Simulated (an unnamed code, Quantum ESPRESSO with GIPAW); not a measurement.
**KH2PO4: from the crystal structure to its NMR spectrum**

What would the 31P NMR spectrum of KH2PO4 look like, and which site gives which line?

Program: Quantum ESPRESSO with GIPAW 8.0dev (patched build). Level of theory: DFT, PBEsol, plane-wave PAW (pslibrary 1.0.0 recipes), scalar-relativistic, GIPAW; a patched development version of the program. Results are calculated unless marked as measured.

## (1) Starting point

Symmetry: C222_1, No. 20, orthorhombic system. The conventional cell has a = 6.121 Å, b = 13.892 Å, c = 4.598 Å, α = 90.00°, β = 90.00°, γ = 90.00°. Nearest to K lie 10 O at 2.75 to 3.37 Å and 6 H at 2.91 to 3.39 Å and 1 P at 3.34 Å. P has 4 O at 1.55 Å nearest. O has 1 H at 1.20 Å and 1 P at 1.55 Å and 2 K at 2.75 to 2.97 Å nearest. Nearest to O lie 4 H at 1.20 to 3.42 Å and 1 P at 1.55 Å and 3 K at 2.80 to 3.37 Å. Nearest to H lie 2 O at 1.20 Å. H has 4 O at 1.20 to 2.94 Å and 2 P at 2.40 Å and 2 K at 2.91 Å nearest. Farther neighbours and most contacts between anions are not listed.

Coordinates:

```cif
data_structure
_symmetry_space_group_name_H-M 'P 1'
_symmetry_Int_Tables_number 1
_cell_length_a 7.5905
_cell_length_b 7.5905
_cell_length_c 4.5976
_cell_angle_alpha 90.000
_cell_angle_beta 90.000
_cell_angle_gamma 132.441
_cell_volume 195.49
loop_
_atom_site_label
_atom_site_type_symbol
_atom_site_fract_x
_atom_site_fract_y
_atom_site_fract_z
_atom_site_occupancy
K1 K 0.13098 0.86902 0.75000 1
K2 K 0.86902 0.13098 0.25000 1
P3 P 0.37124 0.62876 0.75000 1
P4 P 0.62876 0.37124 0.25000 1
O5 O 0.76710 0.38009 0.99264 1
O6 O 0.38009 0.76710 0.00736 1
O7 O 0.23290 0.61991 0.49264 1
O8 O 0.61991 0.23290 0.50736 1
O9 O 0.76683 0.63464 0.33433 1
O10 O 0.63464 0.76683 0.66567 1
O11 O 0.23317 0.36536 0.83433 1
O12 O 0.36536 0.23317 0.16567 1
H13 H 0.31047 0.68953 0.25000 1
H14 H 0.68953 0.31047 0.75000 1
H15 H 0.68080 0.68080 0.50000 1
H16 H 0.31920 0.31920 0.00000 1
```

The cell is a computed entry of the Materials Project; it need not be the form that is stable at ambient conditions.

This structure had its atoms relaxed beforehand (DFT, PBEsol, plane-wave PAW (pslibrary 1.0.0 recipes), Quantum ESPRESSO with GIPAW), starting from the database entry, since shieldings follow bond lengths closely.

## (2) Ground state

GIPAW is a response on top of the ground state, so the wavefunctions come first. Their errors pass straight into the induced current, hence the tight threshold. No empty states are asked for: the response is solved without them. The mesh has a spacing of 0.38 Å⁻¹ at most. The PAW files were made with ld1.x from the pslibrary 1.0.0 recipes, with GIPAW reconstruction switched on.

Contents of scf.in:

```
&control
  calculation = 'scf'
  prefix = 'x'
  outdir = './tmp/'
  pseudo_dir = './'
/
&system
  ibrav = 0
  nat = 16
  ntyp = 4
  ecutwfc = 55
  ecutrho = 330
  nbnd = 40
/
&electrons
  conv_thr = 1.0d-10
  mixing_beta = 0.7
  electron_maxstep = 100
/
ATOMIC_SPECIES
  K 39.098 K.pbesol-spn-kjpaw_psl.1.0.0-gipaw.UPF
  P 30.974 P.pbesol-n-kjpaw_psl.1.0.0-gipaw.UPF
  O 15.999 O.pbesol-n-kjpaw_psl.1.0.0-gipaw.UPF
  H 1.008 H.pbesol-kjpaw_psl.1.0.0-gipaw.UPF
CELL_PARAMETERS angstrom
  3.06066700 -6.94611800 0.00000000
  3.06066700 6.94611800 0.00000000
  0.00000000 0.00000000 4.59755400
ATOMIC_POSITIONS crystal
  K 0.13097912 0.86902088 0.75000000
  K 0.86902088 0.13097912 0.25000000
  P 0.37123840 0.62876160 0.75000000
  P 0.62876160 0.37123840 0.25000000
  O 0.76709921 0.38009322 0.99264486
  O 0.38009322 0.76709921 0.00735514
  O 0.23290079 0.61990678 0.49264486
  O 0.61990678 0.23290079 0.50735514
  O 0.76682955 0.63463504 0.33433316
  O 0.63463504 0.76682955 0.66566684
  O 0.23317045 0.36536496 0.83433316
  O 0.36536496 0.23317045 0.16566684
  H 0.31047022 0.68952978 0.25000000
  H 0.68952978 0.31047022 0.75000000
  H 0.68079908 0.68079908 0.50000000
  H 0.31920092 0.31920092 -0.00000000
K_POINTS automatic
  3 3 4 0 0 0
```

Run with:

```bash
mpirun -np 4 pw.x -nk 4 -in scf.in > scf.out
```

The program printed:

```text
using ibrav=0 with symmetry is DISCOURAGED, use correct ibrav instead

     bravais-lattice index     =            0
     lattice parameter (alat)  =      14.3440  a.u.
     unit-cell volume          =    1319.2031 (a.u.)^3
     number of atoms/cell      =           16
     number of atomic types    =            4
     number of electrons       =        80.00
     number of Kohn-Sham states=           40
     kinetic-energy cutoff     =      55.0000  Ry
     charge density cutoff     =     330.0000  Ry
     scf convergence threshold =      1.0E-10
     mixing beta               =       0.7000
     number of iterations used =            8  plain     mixing
     Exchange-correlation= SLA-PW-PSX-PSC
                           (   1   4  10   8   0   0   0)
[...]
K                 9.00    39.09800     K ( 1.00)
     P                 5.00    30.97400     P ( 1.00)
     O                 6.00    15.99900     O ( 1.00)
     H                 1.00     1.00800     H ( 1.00)

      4 Sym. Ops. (no inversion) found ( 2 have fractional translation)
[...]
number of k points=    12
[...]
Dense  grid:   133597 G-vectors     FFT dimensions: (  90,  90,  54)

     Smooth grid:    72775 G-vectors     FFT dimensions: (  72,  72,  48)

     Check: negative core charge=   -0.000004

     Initial potential from superposition of free atoms

     starting charge      79.9625, renormalised to      80.0000
     Starting wfcs are   60 randomized atomic wfcs

     Self-consistent Calculation

     iteration #  1     ecut=    55.00 Ry     beta= 0.70
     Davidson diagonalization with overlap
     ethr =  1.00E-02,  avg # of iterations =  2.0

     total energy              =    -663.80613728 Ry
     estimated scf accuracy    <       3.55371289 Ry

     iteration #  2     ecut=    55.00 Ry     beta= 0.70
     Davidson diagonalization with overlap
     ethr =  4.44E-03,  avg # of iterations =  6.5

     total energy              =    -666.01022020 Ry
     estimated scf accuracy    <       2.76057590 Ry

     iteration #  3     ecut=    55.00 Ry     beta= 0.70
     Davidson diagonalization with overlap
     ethr =  3.45E-03,  avg # of iterations =  2.0

     total energy              =    -665.79788330 Ry
     estimated scf accuracy    <       0.69380720 Ry

[...]
total energy              =    -666.39298678 Ry
[...]
iteration # 35     ecut=    55.00 Ry     beta= 0.70
     Davidson diagonalization with overlap
     ethr =  2.47E-13,  avg # of iterations =  2.0

     total energy              =    -666.39298678 Ry
     estimated scf accuracy    <          1.7E-10 Ry

     iteration # 36     ecut=    55.00 Ry     beta= 0.70
     Davidson diagonalization with overlap
     ethr =  2.08E-13,  avg # of iterations =  4.7

     End of self-consistent calculation
     [one-electron energies left out]

!    total energy              =    -666.39298678 Ry
     total all-electron energy =     -4977.243781 Ry
     estimated scf accuracy    <          1.5E-11 Ry

     The total energy is the sum of the following terms:
     one-electron contribution =    -187.51635582 Ry
     hartree contribution      =     133.47459934 Ry
     xc contribution           =     -93.75144785 Ry
     ewald contribution        =    -255.77577379 Ry
     one-center paw contrib.   =    -262.82400866 Ry

     convergence has been achieved in  36 iterations
[...]
JOB DONE.
```

It took 2.4 min on 4 MPI ranks of Arm Neoverse V2, shared host; peak memory 1.1 GiB.

It converged in 36 cycles to an estimated accuracy of 1e-11 Ry, on 12 irreducible k-points.

## (3) Shieldings

A uniform field breaks periodicity, so gipaw.x applies it as a wave of small q and takes the limit. It solves for the first-order states, builds the induced current and gets the field at each nucleus by Biot–Savart; the PAW spheres add what the smooth waves miss near the nuclei. pawproj makes the reconstruction use the PAW data sets' own projectors.

Contents of nmr.in:

```
&inputgipaw
  job = 'nmr'
  prefix = 'x'
  tmp_dir = './tmp/'
  restart_mode = 'from_scratch'
  verbosity = 'low'
  q_gipaw = 0.01
  spline_ps = .true.
  conv_threshold = 1.0d-11
  use_nmr_macroscopic_shape = .false.
  pawproj(1) = .true.
  pawproj(2) = .true.
  pawproj(3) = .true.
  pawproj(4) = .true.
/
```

Run with:

```bash
mpirun -np 4 gipaw.x -in nmr.in > nmr.out
```

The program printed:

```text
[banner, memory and clock lines left out]
[a note of our patched build left out]

     Parallelizing q-star over 1 images

     IMPORTANT: XC functional enforced from input :
     Exchange-correlation= PBESOL
                           (   1   4  10   8   0   0   0)
     Any further DFT definition will be discarded
     Please, verify this is what you really want

     Check: negative core charge=   -0.000004
[...]
projs nearly linearly dependent: l=0  n1,n2= 1, 2  s=  0.99583929
[...]
projs nearly linearly dependent: l=0  n1,n2= 1, 2  s=  0.99970544
[...]
alpha_pv=     53.8637 eV

     spline_ps is .false., expect some extrapolation errors

     q-space interpolation up to    66.00 Rydberg

     GIPAW job: nmr
     NMR macroscopic correction: no
[...]
Computing the magnetic susceptibility     isolve=0    ethr=  0.1000E-10
     Starting from scratch
     k-point #    1 of    12      pool #  1    cpu time:       1.6
[...]
End of magnetic susceptibility calculation

     f-sum rule (1st term):
           -77.8716          0.0000          0.0000
             0.0000        -77.8938          0.0000
             0.0000          0.0000        -77.9385

     f-sum rule (2nd term):
            -1.6591          0.0000          0.0000
             0.0000         -1.6363          0.0000
             0.0000          0.0000         -1.5947

     f-sum rule (should be   -79.5250):
           -79.5306          0.0000          0.0000
             0.0000        -79.5302          0.0000
             0.0000          0.0000        -79.5333

[... susceptibilities left out ...]
     Contributions to the NMR chemical shifts: -------------------------------

     Macroscopic shape contribution in ppm:                    0.00
             0.0000          0.0000          0.0000
             0.0000          0.0000          0.0000
             0.0000          0.0000          0.0000

     Core contribution in ppm:

     Atom  1  K   pos: (  0.403221  0.675384  0.454272)  core sigma:        1192.38
     Atom  2  K   pos: (  0.403221 -0.675384  0.151424)  core sigma:        1192.38
     Atom  3  P   pos: (  0.403221  0.235660  0.454272)  core sigma:         907.87
     Atom  4  P   pos: (  0.403221 -0.235660  0.151424)  core sigma:         907.87
     Atom  5  O   pos: (  0.462573 -0.354150  0.601241)  core sigma:         270.50
     Atom  6  O   pos: (  0.462573  0.354150  0.004455)  core sigma:         270.50
     Atom  7  O   pos: (  0.343870  0.354150  0.298393)  core sigma:         270.50
     Atom  8  O   pos: (  0.343870 -0.354150  0.307303)  core sigma:         270.50
     Atom  9  O   pos: (  0.565101 -0.120972  0.202504)  core sigma:         270.50
     Atom 10  O   pos: (  0.565101  0.120972  0.403191)  core sigma:         270.50
     Atom 11  O   pos: (  0.241342  0.120972  0.505352)  core sigma:         270.50
     Atom 12  O   pos: (  0.241342 -0.120972  0.100344)  core sigma:         270.50
     Atom 13  H   pos: (  0.403221  0.346878  0.151424)  core sigma:           0.00
     Atom 14  H   pos: (  0.403221 -0.346878  0.454272)  core sigma:           0.00
     Atom 15  H   pos: (  0.549026 -0.000000  0.302848)  core sigma:           0.00
     Atom 16  H   pos: (  0.257417  0.000000  0.000000)  core sigma:           0.00

     Bare contribution in ppm:

     Atom  1  K   pos: (  0.403221  0.675384  0.454272)  bare sigma:         122.75
[...]
Atom  2  K   pos: (  0.403221 -0.675384  0.151424)  bare sigma:         122.75
[...]
Atom  3  P   pos: (  0.403221  0.235660  0.454272)  bare sigma:         -42.17
[...]
Atom  4  P   pos: (  0.403221 -0.235660  0.151424)  bare sigma:         -42.17
[...]
Atom  5  O   pos: (  0.462573 -0.354150  0.601241)  bare sigma:          40.69
[...]
Atom  6  O   pos: (  0.462573  0.354150  0.004455)  bare sigma:          40.69
[...]
Atom  7  O   pos: (  0.343870  0.354150  0.298393)  bare sigma:          40.69
[...]
Atom  8  O   pos: (  0.343870 -0.354150  0.307303)  bare sigma:          40.69
[...]
Atom  9  O   pos: (  0.565101 -0.120972  0.202504)  bare sigma:          39.70
[...]
Atom 10  O   pos: (  0.565101  0.120972  0.403191)  bare sigma:          39.70
[...]
Atom 11  O   pos: (  0.241342  0.120972  0.505352)  bare sigma:          39.70
[...]
Atom 12  O   pos: (  0.241342 -0.120972  0.100344)  bare sigma:          39.70
[...]
Atom 13  H   pos: (  0.403221  0.346878  0.151424)  bare sigma:           3.44
[...]
Atom 14  H   pos: (  0.403221 -0.346878  0.454272)  bare sigma:           3.44
[...]
Atom 15  H   pos: (  0.549026 -0.000000  0.302848)  bare sigma:           3.57
[...]
Atom 16  H   pos: (  0.257417  0.000000  0.000000)  bare sigma:           3.57
[...]
Diamagnetic contribution in ppm:

     Atom  1  K   pos: (  0.403221  0.675384  0.454272)  dia sigma:          -3.51
[...]
Atom  5  O   pos: (  0.462573 -0.354150  0.601241)  para_oo sigma:          -3.02
[...]
Atom  6  O   pos: (  0.462573  0.354150  0.004455)  para_oo sigma:          -3.02
[...]
Atom  7  O   pos: (  0.343870  0.354150  0.298393)  para_oo sigma:          -3.02
[...]
Atom  8  O   pos: (  0.343870 -0.354150  0.307303)  para_oo sigma:          -3.02
[...]
Atom  9  O   pos: (  0.565101 -0.120972  0.202504)  para_oo sigma:          -2.93
[...]
Atom 10  O   pos: (  0.565101  0.120972  0.403191)  para_oo sigma:          -2.93
[...]
Atom 11  O   pos: (  0.241342  0.120972  0.505352)  para_oo sigma:          -2.93
[...]
Atom 12  O   pos: (  0.241342 -0.120972  0.100344)  para_oo sigma:          -2.93
[...]
Atom 13  H   pos: (  0.403221  0.346878  0.151424)  para_oo sigma:           0.00
[...]
Atom 14  H   pos: (  0.403221 -0.346878  0.454272)  para_oo sigma:           0.00
[...]
Atom 15  H   pos: (  0.549026 -0.000000  0.302848)  para_oo sigma:           0.00
[...]
Atom 16  H   pos: (  0.257417  0.000000  0.000000)  para_oo sigma:           0.00
[...]
Paramagnetic US L_R Q_R contribution in ppm:

     Atom  1  K   pos: (  0.403221  0.675384  0.454272)  para_lq sigma:         106.15
[...]
Atom  2  K   pos: (  0.403221 -0.675384  0.151424)  para_lq sigma:         106.15
[...]
Atom  3  P   pos: (  0.403221  0.235660  0.454272)  para_lq sigma:          23.59
[...]
Atom  4  P   pos: (  0.403221 -0.235660  0.151424)  para_lq sigma:          23.59
[...]
Atom  5  O   pos: (  0.462573 -0.354150  0.601241)  para_lq sigma:        -205.75
[...]
Atom  6  O   pos: (  0.462573  0.354150  0.004455)  para_lq sigma:        -205.75
[...]
Atom  7  O   pos: (  0.343870  0.354150  0.298393)  para_lq sigma:        -205.75
[...]
Atom  8  O   pos: (  0.343870 -0.354150  0.307303)  para_lq sigma:        -205.75
[...]
Atom  9  O   pos: (  0.565101 -0.120972  0.202504)  para_lq sigma:        -206.31
[...]
Atom 10  O   pos: (  0.565101  0.120972  0.403191)  para_lq sigma:        -206.31
[...]
Atom 11  O   pos: (  0.241342  0.120972  0.505352)  para_lq sigma:        -206.31
[...]
Atom 12  O   pos: (  0.241342 -0.120972  0.100344)  para_lq sigma:        -206.31
[...]
Atom 13  H   pos: (  0.403221  0.346878  0.151424)  para_lq sigma:           0.00
[...]
Atom 14  H   pos: (  0.403221 -0.346878  0.454272)  para_lq sigma:           0.00
[...]
Atom 15  H   pos: (  0.549026 -0.000000  0.302848)  para_lq sigma:           0.00
[...]
Atom 16  H   pos: (  0.257417  0.000000  0.000000)  para_lq sigma:           0.00
[...]
Total NMR chemical shifts in ppm: ---------------------------------------
     (adopting the Simpson convention for anisotropy and asymmetry)-----------

     Atom  1  K   pos: (  0.403221  0.675384  0.454272)  Total sigma:        1207.09
          1216.4290         -0.0000         14.7258
            -0.0000       1206.5188         -0.0000
            13.7495         -0.0000       1198.3333

     K       1    anisotropy:     25.74    eta:    0.9330
[...]
Atom  2  K   pos: (  0.403221 -0.675384  0.151424)  Total sigma:        1207.09
[... its tensor is left out ...]
     Atom  3  P   pos: (  0.403221  0.235660  0.454272)  Total sigma:         271.85
           268.9263         -0.0000         15.3253
            -0.0000        277.8065         -0.0000
             5.0793          0.0000        268.8045

     P       3    anisotropy:    -19.77    eta:    0.0957
[...]
Atom  4  P   pos: (  0.403221 -0.235660  0.151424)  Total sigma:         271.85
[... its tensor is left out ...]
     Atom  5  O   pos: (  0.462573 -0.354150  0.601241)  Total sigma:         145.46
           124.9339         -8.4170         -8.6127
            -3.5025        136.1209         27.0882
            -9.6134         29.2193        175.3107

     O       5    anisotropy:     69.48    eta:    0.0592
[...]
Atom  6  O   pos: (  0.462573  0.354150  0.004455)  Total sigma:         145.46
[... its tensor is left out ...]
     Atom  7  O   pos: (  0.343870  0.354150  0.298393)  Total sigma:         145.46
[... its tensor is left out ...]
     Atom  8  O   pos: (  0.343870 -0.354150  0.307303)  Total sigma:         145.46
[... its tensor is left out ...]
     Atom  9  O   pos: (  0.565101 -0.120972  0.202504)  Total sigma:         142.05
           143.3385         33.7425         20.8906
            36.8525        152.9170         28.7110
            24.5849         37.1418        129.9007

     O       9    anisotropy:     94.26    eta:    0.1401
[...]
Atom 10  O   pos: (  0.565101  0.120972  0.403191)  Total sigma:         142.05
[... its tensor is left out ...]
     Atom 11  O   pos: (  0.241342  0.120972  0.505352)  Total sigma:         142.05
[... its tensor is left out ...]
     Atom 12  O   pos: (  0.241342 -0.120972  0.100344)  Total sigma:         142.05
[... its tensor is left out ...]
     Atom 13  H   pos: (  0.403221  0.346878  0.151424)  Total sigma:           4.14
            -5.6308         -0.0000        -13.1512
             0.0000        -10.9915          0.0000
           -12.8429          0.0000         29.0544

     H      13    anisotropy:     43.86    eta:    0.0353
[...]
Atom 14  H   pos: (  0.403221 -0.346878  0.454272)  Total sigma:           4.14
[... its tensor is left out ...]
     Atom 15  H   pos: (  0.549026 -0.000000  0.302848)  Total sigma:           4.30
           -10.2404         -0.0000          0.0000
            -0.0000         17.4878         22.1055
            -0.0000         22.3837          5.6591

     H      15    anisotropy:     45.43    eta:    0.0397
[...]
Atom 16  H   pos: (  0.257417  0.000000  0.000000)  Total sigma:           4.30
[... its tensor is left out ...]
```

Run time: 15 min. Hardware: 4 MPI ranks; peak memory 0.63 GiB; 60 min of CPU time.

The f-sum rule is met to 0.0083 of 79.5 (0.01 %). Converged shieldings require that this miss be small, but a small miss does not prove them.

From the symmetric part of each tensor, with principal values σ11 ≤ σ22 ≤ σ33: σ_iso is their mean, the span is σ33 − σ11 and the skew 3(σ_iso − σ22)/span. (gipaw.x prints an anisotropy in another convention.)

```csv
site,atom no.,atoms in cell,σ_iso (ppm),span (ppm),skew
K,1,2,1207.1,33.7,0.05
P,3,2,271.8,20.4,-0.88
O(1),5,4,145.5,70.8,0.92
O(2),9,4,142.1,98.7,0.82
H(1),13,2,4.14,44.38,0.95
H(2),15,2,4.30,46.03,0.95
```

The macroscopic shape term is switched off. For a spherical sample the valence susceptibility of this run would add about 8 ppm to every site, a rough estimate, since the susceptibility converges slowly and lacks part of the PAW terms. Differences within the crystal don't depend on it, but shieldings of different compounds can't be compared to better than a few ppm without it.

In this run the largest span is that of O(2) (site symmetry 1), with principal values 106.2, 115.0 and 204.9 ppm.

How the isotropic values are made up (ppm). The core part is that of the free atom's core; bare is the current of the smooth valence states; the last two are what the PAW spheres add to the diamagnetic and the paramagnetic current:

```
site    core   bare  reconstruction, dia  reconstruction, para
   K  1192.4  122.8                 -3.5                -104.5
   P   907.9  -42.2                 -2.0                -591.8
O(1)   270.5   40.7                 17.9                -183.7
O(2)   270.5   39.7                 17.9                -186.0
H(1)     0.0    3.4                  0.7                   0.0
H(2)     0.0    3.6                  0.7                   0.0
```

[end of part 1 of 2]

[Banner, clock, file and message-heading lines were taken out of the pw.x and gipaw.x logs.]

[Logs are printed without paths, hosts, clocks, repeated set-up lines and the standing remarks that a program may print on its own settings, such as how far it seeks lower states.]

[Hosts, paths, dates, database ids (printed as entryN), source tags and the programs' standing remarks are cut or masked in the printed files.]

[Where no reference line passes its bar on scatter, no shift is given, so a measured shift of this compound may stand uncompared.]
